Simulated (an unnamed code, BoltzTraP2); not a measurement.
# LiCNO: band edges, effective masses and transport

Wanted: the gap, valleys, effective masses and constant-relaxation-time transport of LiCNO.

Program: the unnamed code. Level of theory: DFT PBEsol, scalar-relativistic, plane waves, PAW. Results are calculated unless marked as measured.

### Step 1. Starting point

The structure is trigonal, space group R3m (No. 160). Conventional cell: a = 3.288 Å, b = 3.288 Å, c = 14.286 Å, α = 90.00°, β = 90.00°, γ = 120.00°. Nearest to Li lie 3 N at 2.18 Å and 3 O at 2.28 Å. Nearest to C lie 1 N at 1.19 Å and 1 O at 1.23 Å. Nearest to N lie 1 C at 1.19 Å and 3 Li at 2.18 Å. O has 1 C at 1.23 Å and 3 Li at 2.28 Å nearest. Farther neighbours and most contacts between anions are not listed.

### Step 2. A first look on a coarse mesh

A cheap first run: it tells metal from semiconductor and sets the mesh and the occupations of what follows.

The input, input.yaml:

```yaml
crystal:
  lattice:
    - [1.643988, 0.949157, 4.762054]
    - [-1.643988, 0.949157, 4.762054]
    - [0.0, -1.898314, 4.762054]
  atoms:
    - { symbol: Li, position: [0.005259, 0.005259, 0.005259] }
    - { symbol: C, position: [0.497462, 0.497462, 0.497462] }
    - { symbol: "N", position: [0.41396, 0.41396, 0.41396] }
    - { symbol: O, position: [0.583319, 0.583319, 0.583319] }
kpoints:
  mp_grid: { grid: [6, 6, 6] }
hamiltonian:
  xc: pbesol
scf:
  occupations: { method: gaussian, width: 0.1 }
output:
  forces: true
  stress: true
  eigenvalues: true
```

Command:

```console
> dft run input.yaml --threads 2 --pin off --max-ram 5120MiB --backend cpu --events-out ev --progress --plain --runs-dir out
```

Numbers of over 12 decimals in the logs are rounded to 6 here.

The program printed:

```text
basis.fft_grid_basis auto: the FFT boxes are laid along the combinations [[1, 0, -1], [0, 1, -1], [0, 0, 1]] of the cell's own vectors, 3.288, 3.288 and 5.126 Å long. The dense box has 24×24×36 points. Along the cell's own vectors, as sized, it would have 36×36×36, 2.25 times as many. Of the 6 symmetry operations that the crystal satisfies within crystal.symmetry.tolerance (time reversal apart; of a slab, those that  [...]
Engine: dft, aarch64-unknown-linux-gnu
Pseudopotentials: kind: paw
Pseudopotential: Li, paw, valence charge 3, recommended cutoff 420 eV (normal), Li.paw
Pseudopotential: C, paw, valence charge 4, recommended cutoff 420 eV (normal), C.paw
Pseudopotential: N, paw, valence charge 5, recommended cutoff 420 eV (normal), N.paw
Pseudopotential: O, paw, valence charge 6, recommended cutoff 420 eV (normal), O.paw
Functional definition: PBEsol
  exchange = pbesol_x
  correlation = pbesol_c
Crystal: 4 atoms, lattice volume = 44.584 Å³
Basis set: ecut = 420 eV, 885 PW (Γ), FFT grids on a1−a3, a2−a3, a3, exchange–correlation on 48×48×72 points (8 copies of the dense FFT grid, shifted against one another)
Bands: 13, of which v1, the nominal top of the filled ones, is band 9 counted from 1 (8 counted from 0)
Symmetry: 6 space group operations
Space group: R3m (ITA 160), of the structure as read, at distance tolerance 3.5e-5 Å
k-points: 32 of 216 (time reversal used)
Non-local potential: Li, projectors of the file, l = 0: 3, l = 1: 2, l = 2: 1
Non-local potential: C, projectors of the file, l = 0: 2, l = 1: 2, l = 2: 1
Non-local potential: N, projectors of the file, l = 0: 2, l = 1: 2, l = 2: 1
Non-local potential: O, projectors of the file, l = 0: 2, l = 1: 2, l = 2: 1
PAW form: soft (Blöchl's): semilocal exchange-correlation on the pseudo side does not see the compensation charge
PAW frozen core: C, regenerated for the run's functional, and the local potential with it (the file was generated under x = pbe(κ = 0.804, μ = 0.219515), c = pbe(β = 0.066725))
PAW frozen core: N, regenerated for the run's functional, and the local potential with it (the file was generated under x = pbe(κ = 0.804, μ = 0.219515), c = pbe(β = 0.066725))
PAW frozen core: O, regenerated for the run's functional, and the local potential with it (the file was generated under x = pbe(κ = 0.804, μ = 0.219515), c = pbe(β = 0.066725))
PAW one-centre angular grid: Li, 110 points (default); XC on 64 Gauss nodes
PAW one-centre angular grid: C, 110 points (default); XC on 64 Gauss nodes
PAW one-centre angular grid: N, 110 points (default); XC on 64 Gauss nodes
PAW one-centre angular grid: O, 110 points (default); XC on 64 Gauss nodes
Initial density: superposition of atomic densities (neutral atoms: chi_scale 0, normalization atom), corrected by the library's trained network
Initial wavefunctions: pseudopotential atomic-orbital guess
Functional: x = pbesol(κ = 0.804, μ = 0.123457), c = pbesol(β = 0.046)
SCF iter   1: F=—  HF=-1390.438375 eV  |F-HF|=—  |Δ(HF+E_count)|=         —  Δρ=8.66e-3  dr2=3.07e-2  ethr=1.77e-3  ⟨swp⟩=4.8  Hψ=2283  notcnv=0
preconditioner: auto → none  [insulator: Δε(μ)=4.548 eV  Ē_g=15.270 eV  σ=0.100 eV  W_gap=1.00  n_scr=8 (ndim 8)  ℏωp=22.2 eV  f_vac=0.015  D(μ)=0.00/eV (n_scr^D=0)  ε∞_Penn≈3.1]
SCF iter   2: F=—  HF=-1390.431836 eV  |F-HF|=—  |Δ(HF+E_count)|=   6.54e-3  Δρ=3.98e-3  dr2=7.52e-3  ethr=1.71e-4  ⟨swp⟩=2.0  Hψ=1009  notcnv=0
SCF iter   3: F=—  HF=-1390.430762 eV  |F-HF|=—  |Δ(HF+E_count)|=   1.07e-3  Δρ=1.67e-3  dr2=1.62e-3  ethr=4.18e-5  ⟨swp⟩=2.0  Hψ=639  notcnv=0
SCF iter   4: F=—  HF=-1390.430600 eV  |F-HF|=—  |Δ(HF+E_count)|=   1.63e-4  Δρ=5.11e-4  dr2=9.77e-5  ethr=9.03e-6  ⟨swp⟩=2.1  Hψ=462  notcnv=0
SCF iter   5: F=—  HF=-1390.430666 eV  |F-HF|=—  |Δ(HF+E_count)|=   6.63e-5  Δρ=2.54e-4  dr2=2.01e-5  ethr=5.43e-7  ⟨swp⟩=2.0  Hψ=682  notcnv=0
SCF iter   6: F=—  HF=-1390.430689 eV  |F-HF|=—  |Δ(HF+E_count)|=   2.33e-5  Δρ=5.27e-5  dr2=4.71e-7  ethr=1.12e-7  ⟨swp⟩=2.6  Hψ=670  notcnv=0
SCF iter   7: F=-1390.430692 eV  HF=-1390.430692 eV  |F-HF|=1.77e-8  |Δ(HF+E_count)|=   2.69e-6  Δρ=7.86e-6  dr2=1.26e-8  ethr=5.56e-10  ⟨swp⟩=6.2  Hψ=1975  notcnv=0
SCF 1 converged in 7 iterations: F = -1390.430692 eV  dr2 = 1.26e-8
  greatest PAW one-centre occupation: 1.000 electrons in one spin orbital (limit 2), on the Li atom at site 0 (counted from 0), in its partial waves of l = 0
SCF converged after 7 iterations
Free energy (F): -1390.430692 eV
Harris-Foulkes:  -1390.430692 eV  (|F-HF|=1.77e-8)
Internal energy: -1390.430692 eV  (E = F + TS)
E sigma→0 (E₀):  -1390.430692 eV
Fermi energy:    3.957563 eV
--- Per-component energies (eV) ---
  E_band       = -172.471500
  E_kinetic    = 413.566196
  E_local      = -991.186986  (includes V_loc(G=0)·N_el)
  E_nonlocal   = 90.532946
  E_hartree    = 313.507457
  E_xc         = -187.556317
  E_vxc        = -238.195134  (∫ρ·V_xc dr)
  E_paw        = -390.448277  (= ΣΔE_a)
  E_vpaw       = -74.205864  (= ΣTr[D̂ρ^β])
  E_aug_tail   = 0.002584  (compensation charges beyond the density's cutoff)
  E_ewald      = -638.932783
  E_core_change = 0.084487  (= ΣΔE_core)
  E_smearing   = -0.000000  (= −TS)
  E_closure    = -0.000000  (closes the sum)
  Σ components = -1390.430692   (vs F -1390.430692, Δ=0.00e0)
--- Forces (eV/Å), atoms counted from 1 ---
  atom   1  Li     0.00000000    -0.00000000     0.07712554
  atom   2  C     -0.00000000    -0.00000000     0.32212202
  atom   3  N      0.00000000     0.00000000     0.14310283
  atom   4  O      0.00000000    -0.00000000    -0.54234788
  max |Σ_I F_I| component: 2.52e-6 eV/Å
--- Stress (GPa, compression-positive) ---
       -1.304806       0.000000       0.000000
        0.000000      -1.304806      -0.000000
        0.000000      -0.000000      -4.025988
  P = ⅓ Tr σ = -2.2119 GPa (-22.119 kbar)
--- Band table (eV; the first three rows and the last of 32) ---
  k-point 0: bands = [... 5 lower, -2.2344, -1.6971, 1.4774, 1.4774, 6.2806, 9.4991, 9.4991, 10.8997]
  k-point 1: bands = [... 5 lower, -2.3150, -1.6746, 1.0035, 1.3249, 7.1280, 8.9204, 9.4688, 11.6933]
  k-point 2: bands = [... 5 lower, -2.4697, -1.6705, 0.2531, 1.0366, 7.7006, 8.8448, 9.4122, 12.8646]
  k-point 31: bands = [... 5 lower, -2.2900, -2.2900, 1.6331, 1.6331, 6.6154, 9.3105, 9.3105, 11.5403]
```

It took 1.1 s on 2 threads of Arm Neoverse V2, shared host; peak memory 0.3 GiB; 2 s of CPU time.

In the SCF lines HF is the Harris–Foulkes energy and dr2 the Hartree energy of the density residual, in eV; the loop may stop once dr2 is under the threshold and the program's other checks hold. Hψ counts applications of the Hamiltonian.

This step gave:

| Quantity | Value |
| --- | --- |
| free energy | -1390.4307 eV |
| pressure | -2.212 GPa |
| energy per atom | -347.6077 eV |
| volume per atom | 11.15 Å³ |
| VBM k | -0.5, -0.5, -0.5 |
| CBM k | 0, 0, 0 |
| gap on the ground-state mesh | 4.648 eV |
| direct gap on the ground-state mesh | 4.803 eV |

Force by atom:

```tsv
atom	x (eV/Å)	y (eV/Å)	z (eV/Å)	size
Li1	0.000	0.000	0.077	0.077
C2	0.000	0.000	0.322	0.322
N3	0.000	0.000	0.143	0.143
O4	0.000	0.000	-0.542	0.542
```

The cell starts stretched (-2.2 GPa), and the mesh shows a gap of 4.65 eV.

### Step 3. Relaxation

Gaps and masses hang on the geometry, which is therefore relaxed at this level first.

input.yaml, the sections that differ from step 2:

```yaml
kpoints:
  mp_grid: { grid: [9, 9, 9] }
scf:
  occupations: { method: gaussian, width: 0.02 }
relax:
  adjacent_minimum: "off"
  f_tol: 0.005
  max_steps: 80
  cell: { stress_tol: 0.05 }
# crystal, hamiltonian, output: as in step 2
```

The program printed:

```text
[...]
Crystal: 4 atoms, lattice volume = 44.584 Å³
Basis set: ecut = 420 eV, 885 PW (Γ), FFT grids on a1−a3, a2−a3, a3, exchange–correlation on 48×48×72 points (8 copies of the dense FFT grid, shifted against one another)
Bands: 13, of which v1, the nominal top of the filled ones, is band 9 counted from 1 (8 counted from 0)
Symmetry: 6 space group operations
[...]
k-points: 85 of 729 (time reversal used)
[...]
SCF iter   1: F=—  HF=-1390.438545 eV  |F-HF|=—  |Δ(HF+E_count)|=         —  Δρ=8.67e-3  dr2=3.08e-2  ethr=1.77e-3  ⟨swp⟩=6.1  Hψ=6333  notcnv=0
[...]
SCF iter   7: F=-1390.430874 eV  HF=-1390.430874 eV  |F-HF|=1.70e-8  |Δ(HF+E_count)|=   2.70e-6  Δρ=7.71e-6  dr2=1.16e-8  ethr=5.56e-10  ⟨swp⟩=6.1  Hψ=5246  notcnv=0
SCF 1 converged in 7 iterations: F = -1390.430874 eV  dr2 = 1.16e-8
[...]
relax step   1: F+E_penalty+E_count = -1390.43087422 eV  Δ(F+E_penalty+E_count) = +0.000e0 eV  max|allowed force component| = 5.425e-1 eV/Å  Δτ_max = 0.0000 Å  P = -2.206 GPa  Ω = 44.584 Å³  (7 SCF iters, dr2 threshold 1.00e-7 eV, accepted)
Crystal: 4 atoms, lattice volume = 43.681 Å³
Basis set: ecut = 420 eV, 861 PW (Γ), FFT grids on a1−a3, a2−a3, a3, exchange–correlation on 48×48×72 points (8 copies of the dense FFT grid, shifted against one another)
[...]
iter 1 solved again at ethr=3.77e-5 eV; its pass at ethr=3.10e-3 eV (dr2=6.79e-3 eV) is discarded
[...]
SCF iter   6: F=-1390.442215 eV  HF=-1390.442215 eV  |F-HF|=2.13e-10  |Δ(HF+E_count)|=   6.76e-9  Δρ=1.13e-6  dr2=2.79e-10  ethr=6.31e-11  ⟨swp⟩=2.0  Hψ=3709  notcnv=0
SCF 2 converged in 6 iterations: F = -1390.442215 eV  dr2 = 2.79e-10
relax step   2: F+E_penalty+E_count = -1390.44221486 eV  Δ(F+E_penalty+E_count) = -1.134e-2 eV  max|allowed force component| = 1.674e-1 eV/Å  Δτ_max = 0.0070 Å  P = -0.736 GPa  Ω = 43.681 Å³  energy of the carried Pulay correction = +3.565e-3 eV  (6 SCF iters, dr2 threshold 4.00e-7 eV, accepted)
Crystal: 4 atoms, lattice volume = 43.096 Å³
[...]
SCF iter   6: F=-1390.446128 eV  HF=-1390.446128 eV  |F-HF|=3.61e-10  |Δ(HF+E_count)|=   5.44e-9  Δρ=1.20e-6  dr2=3.42e-10  ethr=7.25e-11  ⟨swp⟩=2.0  Hψ=3758  notcnv=0
SCF 3 converged in 6 iterations: F = -1390.446128 eV  dr2 = 3.42e-10
relax step   3: F+E_penalty+E_count = -1390.44612836 eV  Δ(F+E_penalty+E_count) = -3.914e-3 eV  max|allowed force component| = 7.278e-2 eV/Å  Δτ_max = 0.0105 Å  P = +0.103 GPa  Ω = 43.096 Å³  energy of the carried Pulay correction = +5.914e-3 eV  (6 SCF iters, dr2 threshold 4.00e-7 eV, accepted)
[... from here on, the SCF cycles and remarks between the steps are left out ...]
relax step   4: F+E_penalty+E_count = -1390.44602125 eV  Δ(F+E_penalty+E_count) = +1.071e-4 eV  max|allowed force component| = 1.684e-2 eV/Å  Δτ_max = 0.0023 Å  P = +0.072 GPa  Ω = 43.151 Å³  energy of the carried Pulay correction = +5.694e-3 eV  (6 SCF iters, dr2 threshold 3.31e-7 eV, accepted)
relax step   5: F+E_penalty+E_count = -1390.44565907 eV  Δ(F+E_penalty+E_count) = +3.622e-4 eV  max|allowed force component| = 7.903e-3 eV/Å  Δτ_max = 0.0074 Å  P = +0.010 GPa  Ω = 43.269 Å³  energy of the carried Pulay correction = +5.216e-3 eV  (6 SCF iters, dr2 threshold 2.08e-8 eV, accepted)
relax step   6: F+E_penalty+E_count = -1390.44563851 eV  Δ(F+E_penalty+E_count) = +2.056e-5 eV  max|allowed force component| = 3.536e-3 eV/Å  Δτ_max = 0.0004 Å  P = -0.003 GPa  Ω = 43.275 Å³  energy of the carried Pulay correction = +5.195e-3 eV  (6 SCF iters, dr2 threshold 3.90e-9 eV, accepted)
relax step   7: F+E_penalty+E_count = -1390.44082380 eV  Δ(F+E_penalty+E_count) = +4.815e-3 eV  max|allowed force component| = 3.257e-3 eV/Å  Δτ_max = 0.0000 Å  P = -0.179 GPa  Ω = 43.275 Å³  stress off target by 2.24e-1 GPa  SCF on the basis re-selected at this cell (its energy is not comparable with the rows above)  (6 SCF iters)
relax step   8: F+E_penalty+E_count = -1390.44169885 eV  Δ(F+E_penalty+E_count) = -8.751e-4 eV  max|allowed force component| = 1.815e-2 eV/Å  Δτ_max = 0.0022 Å  P = -0.059 GPa  Ω = 43.090 Å³  energy of the carried Pulay correction = +7.745e-4 eV  (6 SCF iters, dr2 threshold 1.26e-7 eV, accepted)
relax step   9: F+E_penalty+E_count = -1390.44172865 eV  Δ(F+E_penalty+E_count) = -2.980e-5 eV  max|allowed force component| = 5.933e-3 eV/Å  Δτ_max = 0.0004 Å  P = +0.020 GPa  Ω = 43.079 Å³  energy of the carried Pulay correction = +8.001e-4 eV  (6 SCF iters, dr2 threshold 8.42e-8 eV, accepted)
relax step  10: F+E_penalty+E_count = -1390.44172685 eV  Δ(F+E_penalty+E_count) = +1.809e-6 eV  max|allowed force component| = 1.641e-4 eV/Å  Δτ_max = 0.0001 Å  P = -0.000 GPa  Ω = 43.081 Å³  energy of the carried Pulay correction = +7.977e-4 eV  (7 SCF iters, dr2 threshold 1.01e-8 eV, accepted)
[...]
SCF iter   8: F=-1390.440956 eV  HF=-1390.440956 eV  |F-HF|=0.00e0  |Δ(HF+E_count)|=    0.00e0  Δρ=1.15e-9  dr2=2.21e-16  ethr=1.00e-12  ⟨swp⟩=2.0  Hψ=3044  notcnv=0
SCF 11 converged in 8 iterations: F = -1390.440956 eV  dr2 = 2.21e-16
relax step  11: F+E_penalty+E_count = -1390.44095550 eV  Δ(F+E_penalty+E_count) = +7.713e-4 eV  max|allowed force component| = 2.722e-4 eV/Å  Δτ_max = 0.0000 Å  P = -0.015 GPa  Ω = 43.081 Å³  stress off target by 1.72e-2 GPa  SCF on the basis re-selected at this cell (its energy is not comparable with the rows above)  (8 SCF iters)
[...]
SCF converged after 8 iterations
Free energy (F): -1390.440956 eV
[...]
Internal energy: -1390.440956 eV  (E = F + TS)
E sigma→0 (E₀):  -1390.440956 eV
Fermi energy:    4.283152 eV
[...]
--- Forces (eV/Å), atoms counted from 1 ---
  atom   1  Li     0.00000000     0.00000000    -0.00000900
  atom   2  C     -0.00000000     0.00000000     0.00012587
  atom   3  N      0.00000000    -0.00000000    -0.00027235
  atom   4  O     -0.00000000    -0.00000000     0.00015492
  max |Σ_I F_I| component: 5.54e-7 eV/Å
--- Stress (GPa, compression-positive) ---
       -0.017191       0.000000       0.000000
        0.000000      -0.017191       0.000000
        0.000000       0.000000      -0.010203
  P = ⅓ Tr σ = -0.0149 GPa (-0.149 kbar)
--- Band table (eV; the first three rows and the last of 85) ---
  k-point 0: bands = [... 5 lower, -1.9959, -1.4799, 1.7884, 1.7884, 6.6282, 9.8697, 9.8697, 11.2892]
  k-point 1: bands = [... 5 lower, -2.0370, -1.4671, 1.5346, 1.7119, 7.0528, 9.5765, 9.8510, 11.6835]
  k-point 2: bands = [... 5 lower, -2.1391, -1.4503, 0.9746, 1.5240, 7.9811, 8.9667, 9.8055, 12.6262]
  k-point 84: bands = [... 5 lower, -2.1477, -2.0971, 1.7275, 1.8853, 7.3797, 9.3821, 9.6098, 12.2653]
--- Relaxed structure (9 steps of the walk, 9 accepted, 2 SCFs on fresh bases) ---
  F+E_penalty+E_count = -1390.44095550 eV   max|allowed force component| = 2.722e-4 eV/Å   (the final SCF, on the basis selected at the relaxed cell)
  cell:  # Å, volume = 43.0811 Å³
    - [1.618136, 0.934231, 4.749694]
    - [-1.618136, 0.934231, 4.749694]
    - [0, -1.868463, 4.749694]
  atoms:
    - { symbol: Li, position: [0.00690932, 0.00690932, 0.00690932] }
    - { symbol: C, position: [0.497093, 0.497093, 0.497093] }
    - { symbol: N, position: [0.413488, 0.413488, 0.413488] }
    - { symbol: O, position: [0.582509, 0.582509, 0.582509] }
```

It took 29 s on 2 threads; peak memory 0.37 GiB.

Step by step:

```tsv
step	energy less that of the first step (eV)	largest force component (eV/Å)	pressure (GPa)	volume (Å³)
1	0.0000	0.5425	-2.21	44.58
2	-0.0113	0.1674	-0.74	43.68
3	-0.0153	0.0728	0.10	43.10
4	-0.0151	0.0168	0.07	43.15
5	-0.0148	0.0079	0.01	43.27
6	-0.0148	0.0035	0.00	43.27
7*	-0.0100	0.0033	-0.18	43.27
8	-0.0108	0.0182	-0.06	43.09
9	-0.0109	0.0059	0.02	43.08
10	-0.0109	0.0002	0.00	43.08
11*	-0.0101	0.0003	-0.01	43.08
```

Relaxation steps marked * repeat the geometry before them on a plane-wave basis chosen anew for their cell, so energy and pressure can jump there.

Forces are held to the 6 operations that the run works with; a distortion that breaks them can't arise in this run.

```tsv
conventional cell, symmetrised	before	after	change
a (Å)	3.288	3.236	-1.6 %
b (Å)	3.288	3.236	-1.6 %
c (Å)	14.286	14.249	-0.3 %
volume (Å³/atom)	11.15	10.77	-3.4 %
```

The atoms that moved most (Å, as changes of fractional coordinates times the final cell):

```tsv
atom	dx	dy	dz	length
Li1	0.000	0.000	0.024	0.024
O4	0.000	0.000	-0.012	0.012
N3	0.000	0.000	-0.007	0.007
C2	0.000	0.000	-0.005	0.005
```

The relaxed structure:

```
Li C N O
1.0
     1.61814    0.93423    4.74969
    -1.61814    0.93423    4.74969
     0.00000   -1.86846    4.74969
Li C N O
1 1 1 1
Direct
  0.00691 0.00691 0.00691
  0.49709 0.49709 0.49709
  0.41349 0.41349 0.41349
  0.58251 0.58251 0.58251
```

Numbers from this step:

| Property | Result |
| --- | --- |
| free energy | -1390.4410 eV |
| pressure | -0.01486 GPa |
| energy per atom | -347.6102 eV |
| volume per atom | 10.77 Å³ |
| VBM k | 0.4444, 0.4444, 0.4444 |
| gap on the ground-state mesh | 4.690 eV |
| direct gap on the ground-state mesh | 4.840 eV |

The relaxation ends with a largest force component of 2.7e-4 eV/Å and a pressure of -0.01 GPa.

[end of part 1 of 3]

[Launcher and loader lines and one remark on files are left out of these logs.]

[Logs are printed without paths, hosts, clocks, repeated set-up lines and the standing remarks that a program may print on its own settings, such as how far it seeks lower states.]

[Hosts, paths, dates, database ids (printed as entryN), source tags and the programs' standing remarks are cut or masked in the printed files.]
